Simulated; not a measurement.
**LuAs (Fm-3m): cost and accuracy of phonon frequencies**

Wanted: the same phonon run on LuAs (Fm-3m) at several levels of theory.

Main program and level: unnamed code; DFT PBEsol, scalar-relativistic, plane waves, PAW; PAW set soft_1, in the first sound run; inputs show where later runs differ.

This is a report of a sequence of runs, with most program output left out.

## (1) Starting point

The structure is cubic, space group Fm-3m (No. 225). The conventional cell has a = 5.676 Å, b = 5.676 Å, c = 5.676 Å, α = 90.00°, β = 90.00°, γ = 90.00°. Nearest to Lu lie 6 As at 2.84 Å. Nearest to As lie 6 Lu at 2.84 Å. Farther neighbours are not listed.

## (2) Relaxation

Harmonic phonons are second derivatives at a point where the forces vanish, and they are wanted at zero stress, so atoms and cell are relaxed first.

input.yaml

```yaml
crystal:
  lattice:
    - [0.0, 2.838190747, 2.838190747]
    - [2.838190747, 0.0, 2.838190747]
    - [2.838190747, 2.838190747, 0.0]
  atoms:
    - { symbol: Lu, position: [0.5, 0.5, 0.5] }
    - { symbol: As, position: [0.0, 0.0, 0.0] }
kpoints:
  mp_grid: { grid: [12, 12, 12] }
hamiltonian:
  xc: pbesol
  pseudopotentials: { kind: paw, paw: { folder: soft_1 }, xc_functional: pbe }
scf:
  occupations: { method: gaussian, width: 0.1 }
output:
  forces: true
  stress: true
  eigenvalues: true
relax:
  adjacent_minimum: "off"
  f_tol: 0.005
  max_steps: 80
  cell: { stress_tol: 0.05 }
```

The run is started by

```console
$ dft run input.yaml --threads 8 --pin off --max-ram 16384MiB --backend cpu --events-out ev --progress --plain --runs-dir out
```

The job ended after 4.9 s (8 threads of Arm Neoverse V1, shared host; peak memory 0.47 GiB; 31 s of CPU time).

The steps of the relaxation:

| step | energy less that of the first step (eV) | largest force component (eV/Å) | pressure (GPa) | volume (Å³) |
| --- | --- | --- | --- | --- |
| 1 | 0.0000 | 0.0000 | -2.86 | 45.73 |
| 2 | 0.0046 | 0.0000 | 3.80 | 42.37 |
| 3 | -0.0150 | 0.0000 | -0.18 | 44.22 |
| 4 | -0.0151 | 0.0000 | 0.01 | 44.13 |
| 5* | -0.0147 | 0.0000 | 0.00 | 44.13 |

Relaxation steps marked * repeat the geometry before them on a plane-wave basis chosen anew for their cell, so energy and pressure can jump there. Relaxation step 2 was tried and not accepted.

Forces are held to the 48 operations that the run works with; a distortion that breaks them can't arise in this run.

| conventional cell, symmetrised | before | after | change |
| --- | --- | --- | --- |
| a (Å) | 5.676 | 5.609 | -1.2 % |
| b (Å) | 5.676 | 5.609 | -1.2 % |
| c (Å) | 5.676 | 5.609 | -1.2 % |
| volume (Å³/atom) | 22.86 | 22.06 | -3.5 % |

Final coordinates:

```cif
data_structure
_symmetry_space_group_name_H-M 'P 1'
_symmetry_Int_Tables_number 1
_cell_length_a 3.9665
_cell_length_b 3.9665
_cell_length_c 3.9665
_cell_angle_alpha 60.000
_cell_angle_beta 60.000
_cell_angle_gamma 60.000
_cell_volume 44.13
loop_
_atom_site_label
_atom_site_type_symbol
_atom_site_fract_x
_atom_site_fract_y
_atom_site_fract_z
_atom_site_occupancy
Lu1 Lu 0.50000 0.50000 0.50000 1
As2 As 0.00000 0.00000 0.00000 1
```

Numbers from this step:

```
pressure          : 0.002748 GPa
volume per atom   : 22.06 Å³
gap on the k-mesh : 0 eV
```

In this step the volume went from 22.86 to 22.06 Å³/atom.

## (3) Tight relaxation

Phonons need a cell at rest on their own settings, so the relaxation is repeated with tight tolerances on forces and stress, using the mesh and the filling of the phonon run that follows.

input.yaml, the sections that differ from step 2:

```yaml
crystal:
  lattice:
    - [0.0, 2.804705731, 2.804705731]
    - [2.804705731, 0.0, 2.804705731]
    - [2.804705731, 2.804705731, 0.0]
  atoms:
    - { symbol: Lu, position: [0.5, 0.5, 0.5] }
    - { symbol: As, position: [0.0, 0.0, 0.0] }
scf:
  occupations: { method: methfessel_paxton, width: 0.2 }
relax:
  adjacent_minimum: "off"
  f_tol: 0.001
  max_steps: 60
  cell: { stress_tol: 0.01 }
# kpoints, hamiltonian, output: as in step 2
```

It took 2.1 s on 8 threads; peak memory 0.46 GiB; 13 s of CPU time.

Little changed from the start: no atom moved by 0.005 Å and no cell edge by 0.1 %.

This step gave:

* pressure: 0.005943 GPa

The forces vanish by symmetry and the pressure is 0.006 GPa, within the tolerances set. The cell now holds 22.06 Å³/atom.

## (4) Phonons at this level, cutoff 420 eV, level PBEsol, PAW; PAW set soft 1

Phonons at the base level, against which the other rungs are read.

input.yaml, as its differences from that of step 3:

```diff
@@ -16,9 +16,4 @@
 output:
-  forces: true
-  stress: true
   eigenvalues: true
-relax:
-  adjacent_minimum: "off"
-  f_tol: 0.001
-  max_steps: 60
-  cell: { stress_tol: 0.01 }
+phonons:
+  method: dfpt
```

It took 10 s on 8 threads; peak memory 0.84 GiB.

This step gave:

| Quantity | Value |
| --- | --- |
| sum-rule residual before enforcement | 1.07e-5 eV/Å² |
| point group | m-3m |
| highest optical mode at the zone centre (no LO-TO term) | 175.6 cm⁻¹ |
| lowest optical zone-centre mode | 175.6 cm⁻¹ |

Patterns of degenerate modes are one choice out of their space. Modes at Γ, with each element's share of the kinetic energy:

| mode | frequency (cm⁻¹) | symmetry | Lu % | As % |
| --- | --- | --- | --- | --- |
| 1 | 0.0 | acoustic | 70 | 30 |
| 2 | 0.0 | acoustic | 70 | 30 |
| 3 | 0.0 | acoustic | 70 | 30 |
| 4 | 175.6 | T1u | 30 | 70 |
| 5 | 175.6 | T1u | 30 | 70 |
| 6 | 175.6 | T1u | 30 | 70 |

Displacements in mode 6 (175.6 cm⁻¹), the largest set to 1:
```
Lu1 -0.43  0.00  0.00
As2  1.00  0.00  0.00
```

Acoustic zeros apart, the lowest mode solved is real, 176 cm⁻¹.

## (5) Relaxation at the next level, cutoff 420 eV, level LDA, PAW; PAW set soft 1

LDA is the simplest rung. It overbinds, so a smaller cell is to be expected. The cell is relaxed at this level first, starting from the base cell; the level goes from PBEsol, PAW; PAW set soft_1 to LDA, PAW; PAW set soft_1.

This step: DFT LDA, scalar-relativistic, plane waves, PAW; PAW set soft_1.

input.yaml, the sections that differ from step 4:

```yaml
hamiltonian:
  xc: lda
  pseudopotentials: { kind: paw, paw: { folder: soft_1 }, xc_functional: pbe }
output:
  forces: true
  stress: true
  eigenvalues: true
relax:
  adjacent_minimum: "off"
  f_tol: 0.001
  max_steps: 60
  cell: { stress_tol: 0.01 }
# crystal, kpoints, scf: as in step 4
# phonons: removed
```

It took 4.9 s on 8 threads; peak memory 0.46 GiB; 31 s of CPU time.

The steps of the relaxation:

| step | energy less that of the first step (eV) | largest force component (eV/Å) | pressure (GPa) | volume (Å³) |
| --- | --- | --- | --- | --- |
| 1 | 0.0000 | 0.0000 | -2.91 | 44.13 |
| 2 | 0.0087 | 0.0000 | 4.31 | 40.88 |
| 3 | -0.0139 | 0.0000 | -0.19 | 42.76 |
| 4 | -0.0140 | 0.0000 | 0.01 | 42.67 |
| 5* | -0.0136 | 0.0000 | 0.00 | 42.67 |

Relaxation steps marked * repeat the geometry before them on a plane-wave basis chosen anew for their cell, so energy and pressure can jump there. Relaxation step 2 was tried and not accepted.

The run keeps the 48 symmetry operations that it works with, so distortions that break them were not tested.

| conventional cell, symmetrised | before | after | change |
| --- | --- | --- | --- |
| a (Å) | 5.609 | 5.547 | -1.1 % |
| b (Å) | 5.609 | 5.547 | -1.1 % |
| c (Å) | 5.609 | 5.547 | -1.1 % |
| volume (Å³/atom) | 22.06 | 21.33 | -3.3 % |

The relaxed structure:

```xyz
2
Lattice="0.0000 2.7734 2.7734 2.7734 0.0000 2.7734 2.7734 2.7734 0.0000" Properties=species:S:1:pos:R:3 pbc="T T T"
Lu    2.7734    2.7734    2.7734
As    0.0000    0.0000    0.0000
```

Numbers from this step:

```
pressure        : 0.002939 GPa
volume per atom : 21.33 Å³
```

The volume is 21.33 Å³/atom, -3.3 % against the base level.

The cell shrank by 3.3 % in volume.

## (6) Phonons at this level, cutoff 420 eV, level LDA, PAW; PAW set soft 1

Phonons at this level's own cell.

input.yaml, the sections that differ from step 5:

```yaml
crystal:
  lattice:
    - [0.0, 2.7734485174, 2.7734485174]
    - [2.7734485174, 0.0, 2.7734485174]
    - [2.7734485174, 2.7734485174, 0.0]
  atoms:
    - { symbol: Lu, position: [0.5, 0.5, 0.5] }
    - { symbol: As, position: [0.0, 0.0, 0.0] }
output:
  eigenvalues: true
phonons:
  method: dfpt
# kpoints, hamiltonian, scf: as in step 5
# relax: removed
```

Run time: 10 s. Hardware: 8 threads; peak memory 0.81 GiB; 68 s of CPU time.

The highest optical mode at the zone centre (no LO-TO term) is 181.4 cm⁻¹, +5.8 cm⁻¹ against the base run, at a volume -3.3 % from the base.

## (7) Relaxation at the next level, cutoff 500 eV, level r2SCAN, PAW; PAW set soft 1

The meta-GGA r2SCAN uses the kinetic energy density and often gives cells nearer experiment than a GGA. The cell is relaxed at this level first, starting from the base cell; the level goes from PBEsol, PAW; PAW set soft_1 to r2SCAN, PAW; PAW set soft_1, with a cutoff of 500 eV.

This step: DFT r2SCAN, scalar-relativistic, plane waves, PAW; PAW set soft_1.

input.yaml

```yaml
crystal:
  lattice:
    - [0.0, 2.804705731, 2.804705731]
    - [2.804705731, 0.0, 2.804705731]
    - [2.804705731, 2.804705731, 0.0]
  atoms:
    - { symbol: Lu, position: [0.5, 0.5, 0.5] }
    - { symbol: As, position: [0.0, 0.0, 0.0] }
kpoints:
  mp_grid: { grid: [12, 12, 12] }
hamiltonian:
  xc: r2scan
  pseudopotentials: { kind: paw, paw: { folder: soft_1 } }
scf:
  occupations: { method: methfessel_paxton, width: 0.2 }
output:
  forces: true
  stress: true
  eigenvalues: true
  write_density: true
  write_potential: true
  elf: true
  volumetric_format: npy
relax:
  adjacent_minimum: "off"
  f_tol: 0.001
  max_steps: 60
  cell: { stress_tol: 0.01 }
```

It took 10 s on 8 threads; peak memory 0.6 GiB.

The steps of the relaxation:

| step | energy less that of the first step (eV) | largest force component (eV/Å) | pressure (GPa) | volume (Å³) |
| --- | --- | --- | --- | --- |
| 1 | 0.0000 | 0.0000 | 3.22 | 44.13 |
| 2 | 0.0114 | 0.0000 | -3.67 | 47.91 |
| 3 | -0.0151 | 0.0000 | -0.19 | 45.82 |
| 4 | -0.0152 | 0.0000 | -0.01 | 45.72 |
| 5* | -0.0156 | 0.0000 | 0.00 | 45.72 |

Relaxation steps marked * repeat the geometry before them on a plane-wave basis chosen anew for their cell, so energy and pressure can jump there. Relaxation step 2 was tried and not accepted.

Forces are held to the 48 operations that the run works with; a distortion that breaks them can't arise in this run.

| conventional cell, symmetrised | before | after | change |
| --- | --- | --- | --- |
| a (Å) | 5.609 | 5.676 | +1.2 % |
| b (Å) | 5.609 | 5.676 | +1.2 % |
| c (Å) | 5.609 | 5.676 | +1.2 % |
| volume (Å³/atom) | 22.06 | 22.86 | +3.6 % |

The relaxed structure:

```
Lu As
1.0
     0.00000    2.83807    2.83807
     2.83807    0.00000    2.83807
     2.83807    2.83807    0.00000
Lu As
1 1
Direct
  0.50000 0.50000 0.50000
  0.00000 0.00000 0.00000
```

Numbers from this step:

```yaml
pressure: -0.004556 GPa
volume_per_atom: 22.86 Å³
```

The volume is 22.86 Å³/atom, +3.6 % against the base level.

## (8) Phonons at this level, cutoff 500 eV, level r2SCAN, PAW; PAW set soft 1

input.yaml, the sections that differ from step 7:

```yaml
crystal:
  lattice:
    - [0.0, 2.8380738569, 2.8380738569]
    - [2.8380738569, 0.0, 2.8380738569]
    - [2.8380738569, 2.8380738569, 0.0]
  atoms:
    - { symbol: Lu, position: [0.5, 0.5, 0.5] }
    - { symbol: As, position: [0.0, 0.0, 0.0] }
output:
  eigenvalues: true
phonons:
  method: dfpt
# kpoints, hamiltonian, scf: as in step 7
# relax: removed
```

The job ended after 31 s (8 threads; peak memory 1.6 GiB).

The highest optical mode at the zone centre (no LO-TO term) is 165.3 cm⁻¹, -10.3 cm⁻¹ against the base run, at a volume +3.6 % from the base.

## (9) The series together

Times are for 8 threads of Arm Neoverse V1, shared host. Results by setting:

| no. | level | highest optical mode at the zone centre (no LO-TO term) (cm⁻¹) | volume per atom (Å³) | time | memory (GiB) |
| --- | --- | --- | --- | --- | --- |
| 1 | PBEsol, PAW; PAW set soft_1 | 175.6 | 22.06 | 10 s | 0.84 |
| 2 | LDA, PAW; PAW set soft_1 | 181.4 | 21.33 | 10 s | 0.81 |
| 3 | r2SCAN, PAW; PAW set soft_1 | 165.3 | 22.86 | 31 s | 1.6 |

## (10) The ladder

All rungs together, with their cost.

Cost is the CPU time of the rung's last relaxation and its phonon run. Ladder, by row:

| level | volume (Å³/atom) | gap on mesh (eV) | highest optical mode at Γ (cm⁻¹) | lowest solved mode, acoustic zeros apart (cm⁻¹) | highest frequency (cm⁻¹) | zero-point energy (eV/cell) | mean ε∞ | core-minutes |
| --- | --- | --- | --- | --- | --- | --- | --- | --- |
| PBEsol, PAW; PAW set soft_1 | 22.06 | 0 | 175.6 | 175.6 | – | – | – | 1.4 |
| LDA, PAW; PAW set soft_1 | 21.33 | 0 | 181.4 | 181.4 | – | – | – | 1.7 |
| r2SCAN, PAW; PAW set soft_1 | 22.86 | 0 | 165.3 | 165.3 | – | – | – | 5 |

## (11) Outcome

```yaml
highest_optical_mode_at_the_zone_centre_no_lo_to_term_pbesol_paw_paw_set_soft_1: 176 cm⁻¹
highest_optical_mode_at_the_zone_centre_no_lo_to_term_lda_paw_paw_set_soft_1: 181 cm⁻¹
highest_optical_mode_at_the_zone_centre_no_lo_to_term_r2scan_paw_paw_set_soft_1: 165 cm⁻¹
```

No cheaper rung comes within 2 % of the dearest one (r2SCAN, PAW; PAW set soft_1, 165 cm⁻¹) in this frequency. Cost alone does not say which rung is right; that takes a measurement or a higher method. Across the rungs the highest optical mode at the zone centre (no LO-TO term) spans 165 cm⁻¹ (r2SCAN, PAW; PAW set soft_1) to 181 cm⁻¹ (LDA, PAW; PAW set soft_1), a spread of 9.2 % of the base value, while the cell spans 21.33 (LDA, PAW; PAW set soft_1) to 22.86 Å³/atom (r2SCAN, PAW; PAW set soft_1). Rung by rung, a larger cell goes with a softer mode, which suggests that volume drives much of the spread. The phonon runs cost from 68 s (LDA, PAW; PAW set soft_1) to 3.8 min (r2SCAN, PAW; PAW set soft_1) of CPU time. With no gap, or one that is small against the smearing, the frequencies hang on the k mesh and the smearing, most of all near Kohn anomalies. Spin-orbit coupling is left out, which can matter for the heavy elements here. The PAW files were made for PBE and serve the other functionals too. These are harmonic frequencies at zero temperature: anharmonic shifts, linewidths and thermal expansion are left out.

[Logs are printed without paths, hosts, clocks, repeated set-up lines and the standing remarks that a program may print on its own settings, such as how far it seeks lower states.]

[Hosts, paths, dates, database ids (printed as entryN), source tags and the programs' standing remarks are cut or masked in the printed files.]
